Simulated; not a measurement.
# S_Si in Si (Fd-3m) against the share of exact exchange

Aim: the (+2/+1) level of S_Si in Si (Fd-3m) as a function of the share of exact exchange, with the cost of each choice. The model is a cell of 128 host atoms with 1 Si taken out and 1 S put in; the atoms are relaxed once and then held.

Method: plane-wave PAW DFT; relaxations with PBEsol, then single points with HSE06 form with several shares of exact exchange, on supercells at fixed charge in a uniform background.

In doubt: a hybrid run on one k-point (in some of the runs), which bears on gaps, levels and energies.

## 1. Starting point

The cell holds 128 atoms: 127 Si and 1 S. Cell: a = 15.368 Å, b = 15.368 Å, c = 15.368 Å, α = 60.0°, β = 60.0°, γ = 60.0°. It derives from Si (space group Fd-3m). Nearest the centre at fractional (0.438, 0.438, 0.438): S43 at 0.00 Å, Si52 at 2.35 Å, Si44 at 2.35 Å, Si46 at 2.35 Å, Si76 at 2.35 Å, Si13 at 3.84 Å, Si19 at 3.84 Å, Si11 at 3.84 Å. The cell carries charge +2.

The host's dielectric constants go in as inputs: 13.28 for the electrons alone, 13.28 with the ions, computed on the host (DFPT, PBEsol).

The cell's shortest repeat is 15.4 Å.

## 2. Relaxing both charge states, PBEsol

The study needs fixed structures, so each charge is relaxed once, at one point at (¼, ¼, ¼), from small random displacements that break the symmetry of the site.

qp2.relax/input.yaml reads:

```yaml
crystal:
  lattice:
    - [0.0, 2.71673857, 2.71673857]
    - [2.71673857, 0.0, 2.71673857]
    - [2.71673857, 2.71673857, 0.0]
  atoms:
    - { symbol: Si, position: [0.75, 0.75, 0.75] }
    - { symbol: Si, position: [0.5, 0.5, 0.5] }
  supercell: [4, 4, 4]
  defects: [{ substitution: { at: 42, symbol: S } }]
total_charge: 2
basis:
  ecutwfc: 420
  xc_grid: 2
hamiltonian:
  xc: pbesol
  pseudopotentials: { kind: paw, paw: { folder: soft_1 }, xc_functional: pbe }
kpoints:
  mp_grid: { grid: [1, 1, 1], shift: [0.25, 0.25, 0.25] }
scf:
  occupations: { method: fixed }
  max_iter: 60
output:
  forces: true
  charged_corrections:
    epsilon: 13.28
    static_epsilon: 13.28
    defect_position: [0.4375, 0.4375, 0.4375]
relax:
  f_tol: 0.015
  max_steps: 60
  random_displacement: { amplitude: 0.04, seed: 7093 }
checkpoint:
  write: "../qp2.relax.run"
  compress: false
  write_wavefunctions: true
  write_every: 100000
```

Command:

```bash
$ dft run input.yaml --threads 32 --pin off --max-ram 84787MiB --backend cuda --events-out ev --progress --plain --runs-dir out --max-vram 78GiB
```

Numbers of over 12 decimals in the logs are rounded to 6 here.

Log:

```text
[... repeated set-up lines and file paths are left out, and long positions are rounded to six places ...]
Engine: dft, aarch64-unknown-linux-gnu
Pseudopotentials: kind: paw
Pseudopotential: Si, paw, valence charge 4, recommended cutoff 420 eV (normal), soft_1/Si.paw
Pseudopotential: S, paw, valence charge 6, recommended cutoff 420 eV (normal), soft_1/S.paw
Functional definition: PBEsol
  exchange = pbesol_x
  correlation = pbesol_c
[...]
Crystal: 128 atoms, lattice volume = 2566.572 Å³
Basis set: ecut = 420 eV, 50237 PW (Γ), exchange–correlation on 216×216×216 points (8 copies of the dense FFT grid, shifted against one another)
Bands: 384, of which v1, the nominal top of the filled ones, is band 256 counted from 1 (255 counted from 0)
Symmetry: 1 space group operations
k-points: 1
Non-local potential: Si, projectors of the file, l = 0: 2, l = 1: 2, l = 2: 1
Non-local potential: S, projectors of the file, l = 0: 2, l = 1: 2, l = 2: 1
PAW form: soft (Blöchl's): semilocal exchange-correlation on the pseudo side does not see the compensation charge
PAW frozen core: Si, regenerated for the run's functional, and the local potential with it (the file was generated under x = pbe(κ = 0.804, μ = 0.219515), c = pbe(β = 0.066725))
PAW frozen core: S, regenerated for the run's functional, and the local potential with it (the file was generated under x = pbe(κ = 0.804, μ = 0.219515), c = pbe(β = 0.066725))
PAW one-centre angular grid: Si, 110 points (default); XC on 64 Gauss nodes
PAW one-centre angular grid: S, 110 points (default); XC on 64 Gauss nodes
Initial density: superposition of atomic densities (chi_scale 0.1, normalization cell, long waves kept (reshape's long-wave potential 0.23 eV rms))
Initial wavefunctions: pseudopotential atomic-orbital guess
[...]
Functional: x = pbesol(κ = 0.804, μ = 0.123457), c = pbesol(β = 0.046)
SCF iter   1: F=—  HF=-79839.643103 eV  |Δ(HF+E_count)|=         —  Δρ=4.82e-2  dr2=7.96e1  Hψ=1414
preconditioner: auto → Resta (q_TF=auto, 2.086 Å⁻¹)  ε∞=5.2  [insulator: Δε(μ)=0.990 eV  Ē_g=8.083 eV  n_scr=410 (ndim 8)  ℏωp=16.6 eV  f_vac=0.000  ε∞_Penn≈5.2]
SCF iter   2: F=—  HF=-79824.436631 eV  |Δ(HF+E_count)|=    1.52e1  Δρ=2.69e-2  dr2=1.97e1  Hψ=660
[...]
SCF iter   9: F=-79819.133257 eV  HF=-79819.133257 eV  |Δ(HF+E_count)|=   5.72e-7  Δρ=2.31e-6  dr2=5.90e-7  Hψ=1164
SCF 1 converged in 9 iterations: F = -79819.133257 eV  dr2 = 5.90e-7
[...]
relax step   1: F+E_penalty+E_count = -79819.13325702 eV  Δ(F+E_penalty+E_count) = +0.000e0 eV  max|allowed force component| = 1.092e0 eV/Å  Δτ_max = 0.0000 Å  (9 SCF iters, dr2 threshold 5.63e-6 eV, accepted)
[...]
relax step   2: F+E_penalty+E_count = -79820.63181203 eV  Δ(F+E_penalty+E_count) = -1.499e0 eV  max|allowed force component| = 3.230e-1 eV/Å  Δτ_max = 0.0767 Å  (5 SCF iters, dr2 threshold 7.45e-5 eV, accepted)
[...]
relax step   4: F+E_penalty+E_count = -79820.73431505 eV  Δ(F+E_penalty+E_count) = +6.784e-3 eV  max|allowed force component| = 8.082e-2 eV/Å  Δτ_max = 0.0276 Å  (6 SCF iters, rejected (line search))
[...]
relax step   5: F+E_penalty+E_count = -79820.74501033 eV  Δ(F+E_penalty+E_count) = -3.911e-3 eV  max|allowed force component| = 1.260e-2 eV/Å  Δτ_max = 0.0109 Å  (6 SCF iters, accepted)
[...]
NSCF: frozen V_eff on 1 k-points
[...]
SCF converged after 6 iterations
Free energy (F): -79820.745010 eV
Harris-Foulkes:  -79820.745010 eV  (|F-HF|=2.53e-8)
Internal energy: -79820.745010 eV  (E = F + TS)
E sigma→0 (E₀):  -79820.745010 eV
Fermi energy:    6.076330 eV
--- Per-component energies (eV) ---
  E_band       = 543.403975
  E_kinetic    = 5237.952683
  E_local      = -3266.763701  (includes V_loc(G=0)·N_el)
  E_nonlocal   = 2936.499345
  E_hartree    = 984.832382
  E_xc         = -7161.759075
  E_vxc        = -6118.734234  (∫ρ·V_xc dr)
  E_paw        = -63809.115934  (= ΣΔE_a)
  E_vpaw       = -215.218636  (= ΣTr[D̂ρ^β])
  E_aug_tail   = 0.004745  (compensation charges beyond the density's cutoff)
  E_ewald      = -14746.465613
  E_core_change = 4.070158  (= ΣΔE_core)
  E_smearing   = -0.000000  (= −TS)
  E_closure    = 0.000000  (closes the sum)
  E_deformation_potential = 25.056640  (in the stress; not in F)
  Σ components = -79820.745010   (vs F -79820.745010, Δ=0.00e0)
--- Forces (eV/Å), atoms counted from 1 ---
  atom   1  Si    -0.00077968    -0.00056204     0.00071885
  atom   2  Si     0.00013397    -0.00085985    -0.00283513
  [... 4 atoms left out ...]
  [... 122 more lines of this table ...]
  max |Σ_I F_I| component: 1.36e-5 eV/Å
--- Charged-cell corrections in eV (Makov–Payne, q = +2.000 e, ε = 13.280) ---
  F (periodic)     = -79820.745010  (uncorrected; the corrections below are reported, never added to it)
  E_corr1          = +0.457480  (monopole, q²α_M/2εL)
  F Makov-Payne    = -79820.287530  (F + E_corr1; no measured alignment; for a localised charge, not one spread in a band: unchecked)
  no potential alignment in this run, which stands beside a crystal: run the host's input off dft write-host-input, and read the two finished runs by dft place-levels (neither reads a slab, a wire or a sheet, whose cell leaves a vacuum)
--- Band table (eV) ---
  k-point 0: bands = ["-8.9045", "-5.6922", "-5.3083", "-5.0881", "-5.0880", "-4.9963", "-4.9279", "-4.9278", "-4.8920", "-4.8085", [... rest cut ...]
--- Relaxed structure (5 steps of the walk, 4 accepted, 0 SCFs on fresh bases) ---
  F+E_penalty+E_count = -79820.74501033 eV   max|allowed force component| = 1.260e-2 eV/Å
  atoms:
    - { symbol: Si, position: [0.187207, 0.187287, 0.187682] }
    - { symbol: Si, position: [0.124829, 0.124912, 0.125001] }
    [... 4 atoms left out ...]
  [... 122 more lines of this table ...]
```

Wall time 9.9 s (1 × NVIDIA GB200 with 32 threads of Arm Neoverse V2, shared host); peak memory 1.9 GiB.

The steps of the relaxation:

```tsv
step	energy less that of the first step (eV)	largest force component (eV/Å)
1	0.0000	1.0921
2	-1.4986	0.3230
3	-1.6078	0.0550
4	-1.6011	0.0808
5	-1.6118	0.0126
```

Relaxation step 4 was tried and not accepted.

The atoms that moved most (Å, from the sites as typed, ahead of the random displacement, the mean shift of all atoms taken out):

```tsv
atom	dx	dy	dz	length
Si44	-0.053	-0.053	-0.052	0.091
Si76	-0.035	0.045	0.045	0.072
Si52	0.044	-0.034	0.045	0.072
Si46	0.044	0.045	-0.034	0.072
Si45	0.009	0.009	0.045	0.047
Si75	0.044	0.010	0.009	0.046
Si51	0.010	0.043	0.010	0.045
Si41	-0.010	-0.011	0.034	0.037
```

Neighbours of S43 at the end:

```tsv
atom	distance (Å)
Si44	2.423
Si46	2.430
Si52	2.432
Si76	2.432
Si35	3.839
Si11	3.840
Si41	3.841
Si13	3.845
Si37	3.845
Si19	3.846
Si67	3.847
Si73	3.847
Si49	3.848
Si45	3.871
Si75	3.873
Si51	3.874
```

```tsv
charge	moment set (μB)	steps	largest displacement (Å)	time
+1	1	5	0.11	13 s
+2	0	5	0.09	9.9 s
```

The relaxation ends 13 meV an atom lower than the displaced start, with a largest force component of 0.013 eV/Å.

## 3. First setting: 0.1

Exact exchange opens the gap of the host. A level of a localised state need not follow either band edge, so its distance to each edge changes.

qp2.a10/input.yaml reads:

```yaml
crystal:
  checkpoint: "../qp2.relax.run"
  host: checkpoint
total_charge: 2
basis:
  ecutwfc: 420
  xc_grid: 2
hamiltonian:
  xc: { preset: hse06, exx: 0.1 }
  pseudopotentials: { kind: paw, paw: { folder: soft_1 } }
kpoints:
  mp_grid: { grid: [1, 1, 1], shift: [0.25, 0.25, 0.25] }
scf:
  occupations: { method: fixed }
  max_iter: 60
output:
  forces: true
  charged_corrections:
    epsilon: 13.28
    static_epsilon: 13.28
    defect_position: [0.4375, 0.4375, 0.4375]
  eigenvalues: true
  eigenstates: { localisation: true }
checkpoint:
  read: "../qp2.relax.run"
  write: "../qp2.a10.run"
  compress: false
  write_wavefunctions: false
  write_every: 100000
```

Log:

```text
[...]
Warning: kpoints.mp_grid.shift: disabling space-group detection — at a shift other than 0 and half a step a hybrid functional's run that is held to the crystal's symmetry can end above its lowest state, and by default nothing tells of it, so the full k-mesh [...]
Warning: checkpoint.read: hamiltonian.xc differs: saved pbesol, current {"exchange":"pbe","correlation":"pbe","exx":{"coeff":0.1,"omega":0.207870}}; the SCF iterates under this deck's functional from the saved state
crystal.checkpoint: the structure is that of <dir>, a `relax` run, at its step 5: its result, under pbesol at a charge of 2 e; 128 atoms read, 0 with a starting moment; [...]
[...]
davidson cushion auto → on  (no smearing: the cushion is to keep the highest requested band from converging to the state above it; pin scf.eigensolver.cushion to override)
[...]
Crystal: 128 atoms, lattice volume = 2566.572 Å³
Basis set: ecut = 420 eV, 50237 PW (Γ), exchange–correlation on 216×216×216 points (8 copies of the dense FFT grid, shifted against one another)
Bands: 384, of which v1, the nominal top of the filled ones, is band 256 counted from 1 (255 counted from 0)
Symmetry: 1 space group operations
k-points: 1
[...]
iter 1 solved again at ethr=2.23e-5 eV; its pass at ethr=1.00e-1 eV (dr2=1.14e-1 eV) is discarded
[...]
SCF iter   2: F=—  HF=-81656.113574 eV  |Δ(HF+E_count)|=   2.38e-2  Δρ=8.15e-4  dr2=2.81e-2  Hψ=854
[...]
SCF iter   8: F=-81656.113233 eV  HF=-81656.113234 eV  |Δ(HF+E_count)|=   3.21e-6  Δρ=5.87e-6  dr2=2.20e-6  Hψ=1260
SCF 1 stopped early in 8 iterations: F = -81656.113233 eV  dr2 = 2.20e-6
[...]
Exchange kernel: α = 0.1000, screened, ω = 0.2079 Å⁻¹, Wigner–Seitz truncation, v(0) = 1020.5715 eV·Å³, q-mesh 1×1×1, nearest image of the exchange supercell L = 15.37 Å, pair-density grid 54×54×54, without the augmentation charges, whose exchange is taken in [...]
Frozen-core exchange: fock
SCF iter   1: F=—  HF=-81680.789951 eV  |Δ(HF+E_count)|=         —  Δρ=1.39e-3  dr2=4.31e-2  Hψ=3390
SCF iter   2: F=—  HF=-81680.776748 eV  |Δ(HF+E_count)|=   1.32e-2  Δρ=6.21e-4  dr2=8.48e-3  Hψ=2166
[...]
SCF iter   8: F=-81680.790874 eV  HF=-81680.790876 eV  |Δ(HF+E_count)|=   2.15e-6  Δρ=7.82e-6  dr2=3.75e-6  Hψ=1105
SCF 2 stopped early in 8 iterations: F = -81680.790874 eV  dr2 = 3.75e-6
  Residual-converged pass: ⟨swp⟩=4.0  Hψ=1059  notcnv=0  max |occ|·‖R‖ = 5.4e-6 eV (tolerance 6.7e-6 eV)  dr2=3.86e-6  dr2_onsite=3.77e-8  max |Δocc| = 0.0e0
hybrid outer 1: dexx = +1.647e-2 eV, tail = 8.44e-6 eV
[...]
SCF iter   1: F=—  HF=-81680.790717 eV  |Δ(HF+E_count)|=         —  Δρ=5.63e-6  dr2=1.12e-6  Hψ=857
[...]
SCF iter   2: F=—  HF=-81680.790718 eV  |Δ(HF+E_count)|=   3.42e-7  Δρ=1.80e-6  dr2=4.11e-7  Hψ=1091
SCF iter   3: F=-81680.790718 eV  HF=-81680.790718 eV  |Δ(HF+E_count)|=   1.94e-8  Δρ=4.61e-7  dr2=3.81e-8  Hψ=968
SCF 3 converged in 3 iterations: F = -81680.790718 eV  dr2 = 3.81e-8
[...]
hybrid outer 2: dexx = +4.160e-8 eV, tail = 7.69e-8 eV, Δε = 1.91e-4 eV (about 2.32e-5 eV left of the loop's levels), ΔF = 1.35e-4 eV/Å (tail 4.68e-4)
hybrid SCF converged: 2 outer / 11 inner (+8 warm-up), last move |dexx| = 4.16e-8 eV, tail = 7.69e-8 eV
Stability not checked: this state was not tested for a lower state beside it, because the functional holds exact exchange (a hybrid, or Hartree-Fock), whose exchange loop this test does not read (fock_operator; see scf.lower_state_search)
Free energy (F): -81680.790718 eV
[...]
Internal energy: -81680.790718 eV  (E = F + TS)
E sigma→0 (E₀):  -81680.790718 eV
Fermi energy:    5.982493 eV
[...]
--- Forces (eV/Å), atoms counted from 1 ---
  atom   1  Si    -0.00223231    -0.00200198     0.00004976
  atom   2  Si     0.00305394     0.00196335    -0.00083896
  [... 4 atoms left out ...]
  [... 122 more lines of this table ...]
  max |Σ_I F_I| component: 2.86e-5 eV/Å
--- Charged-cell corrections in eV (Makov–Payne, q = +2.000 e, ε = 13.280) ---
[...]
E_corr1          = +0.457480  (monopole, q²α_M/2εL)
[...]
--- Band table (eV) ---
[...]
```

It took 19 s on 1 × NVIDIA GB200 with 32 threads; peak memory 5 GiB; 84 s of CPU time.

Both charges and the host at this setting go to place-levels, which corrects for the image charge and aligns the potentials.

levels.a10.yaml reads:

```yaml
host:
  run: host.a10.run
states: [qp1_M1.a10.run, qp2.a10.run]
geometry_from:
  qp1_M1.a10.run: qp1_M1.relax.run
  qp2.a10.run: qp2.relax.run
  host.a10.run: host.relax.run
```

Command:

```bash
$ dft place-levels levels.a10.yaml -- --threads 32 --pin off --max-ram 84787MiB
```

Log:

```text
(+2/+1) 0.005 eV above the valence edge, 0.761 eV under the conduction edge
  edges by {"exchange":"pbe","correlation":"pbe","exx":{"coeff":0.1,"omega":0.207870}}, gap 0.766 eV; the host is sampled to repeats of 15.37 Å
  the defect's cells are sampled to repeats of 15.37 Å, like sampling
  charge +2: -81680.3154 eV with its correction of +0.475 eV, at epsilon 13.28, aligned at sites: +0.0089 eV, mean over 41 atomic sites at or beyond 7.68 Å from the defect at [0.4375, 0.4375, 0.4375], with +0.000000 for the charge's moments and without [...]
[...]
of the host: (host) hybrid's levels can ripple along a path where its exchange mesh is coarse, and an extremum then takes the crest, of which none of its warnings tells: converge the edges in the exchange mesh (kpoints.mp_grid)
  of states[1] (qp2.a10.run): how wide its charge is, is not read beside other atoms or cores, and a band state would take no correction. [...]
  of states[0] (qp1_M1.a10.run): how wide its charge is, is not read beside other atoms or cores, and a band state would take no correction. [...]
```

The job ended after 0.19 s (32 threads).

At this setting the gap is 0.766 eV and (+2/+1) lies 0.005 eV above the valence top.

## 4. The other settings

In the defect's inputs only the studied keys change. The next input; the others follow the same pattern (0.25, 0.3 and 0.4):

qp2.a20/input.yaml, as its differences from qp2.a10/input.yaml of step 3:

```diff
@@ -8,3 +8,3 @@
 hamiltonian:
-  xc: { preset: hse06, exx: 0.1 }
+  xc: { preset: hse06, exx: 0.2 }
   pseudopotentials: { kind: paw, paw: { folder: soft_1 } }
@@ -25,3 +25,3 @@
   read: "../qp2.relax.run"
-  write: "../qp2.a10.run"
+  write: "../qp2.a20.run"
   compress: false
```

## 5. Result against cost

Times of the states on 1 × NVIDIA GB200 with 32 threads of Arm Neoverse V2, shared host; the host is run again at each setting:

```tsv
share of exact exchange	gap (eV)	(+2/+1) above the valence top (eV)	under the conduction bottom (eV)	time, both charge states	time, host and placing	peak memory of a state (GiB)
0.1	0.766	0.005	0.761	66 s	2.7 min	5.9
0.2	0.989	0.180	0.809	65 s	2.6 min	5.9
0.25	1.105	0.272	0.833	66 s	2.5 min	5.9
0.3	1.224	0.367	0.857	68 s	2.4 min	6.0
0.4	1.470	0.567	0.903	67 s	1.9 min	5.9
```

## 6. Outcome

| Item | Value |
| --- | --- |
| (plus 2/plus 1) level, 0.1 | 0.00 eV |
| (plus 2/plus 1) level, 0.2 | 0.18 eV |
| (plus 2/plus 1) level, 0.25 | 0.27 eV |
| (plus 2/plus 1) level, 0.3 | 0.37 eV |
| (plus 2/plus 1) level, 0.4 | 0.57 eV |
| slope of the gap among the hybrids | 0.23 eV per 0.1 of exact exchange |

**Reading.** From a share of 0.1 to 0.4 the gap opens from 0.77 to 1.47 eV and (+2/+1) moves from 0.00 to 0.57 eV above the valence top. Among the hybrids, by fitted slopes, the level takes 80 % of the gap's opening, between the two edges. The atoms were held at the semilocal structure, so a distortion that exact exchange would bring is missing. The program warns that hybrid band edges depend on the exchange mesh, which was not varied here; the gaps and slopes may carry that error. Only the charges +1 and +2 were run, each from one start, so (+2/+1) need not be a change between stable states. At 0.1, 0.2, 0.25, 0.3 and 0.4 the program warns that a filled state reaches beyond the cell, so that a hybrid's gap, moments and forces can be wrong at one k-point: the state may not be bound, and these numbers are no reliable defect level. Left out, since run at other k-points: 0 (PBEsol). Limits: one k-point off the zone centre stands for the whole zone; the structures are those of PBEsol.

[Logs are printed without paths, hosts, clocks, repeated set-up lines and the standing remarks that a program may print on its own settings, such as how far it seeks lower states.]

[Hosts, paths, dates, database ids (printed as entryN), source tags and the programs' standing remarks are cut or masked in the printed files.]

[Where a table of states has a column of steps, it counts the stored structures, which are thinned; the runs took as many ionic steps or more.]

[For some hosts the program warned that the k-mesh of the response run may be too coarse for force constants and the static dielectric constant; such warnings are not shown here.]
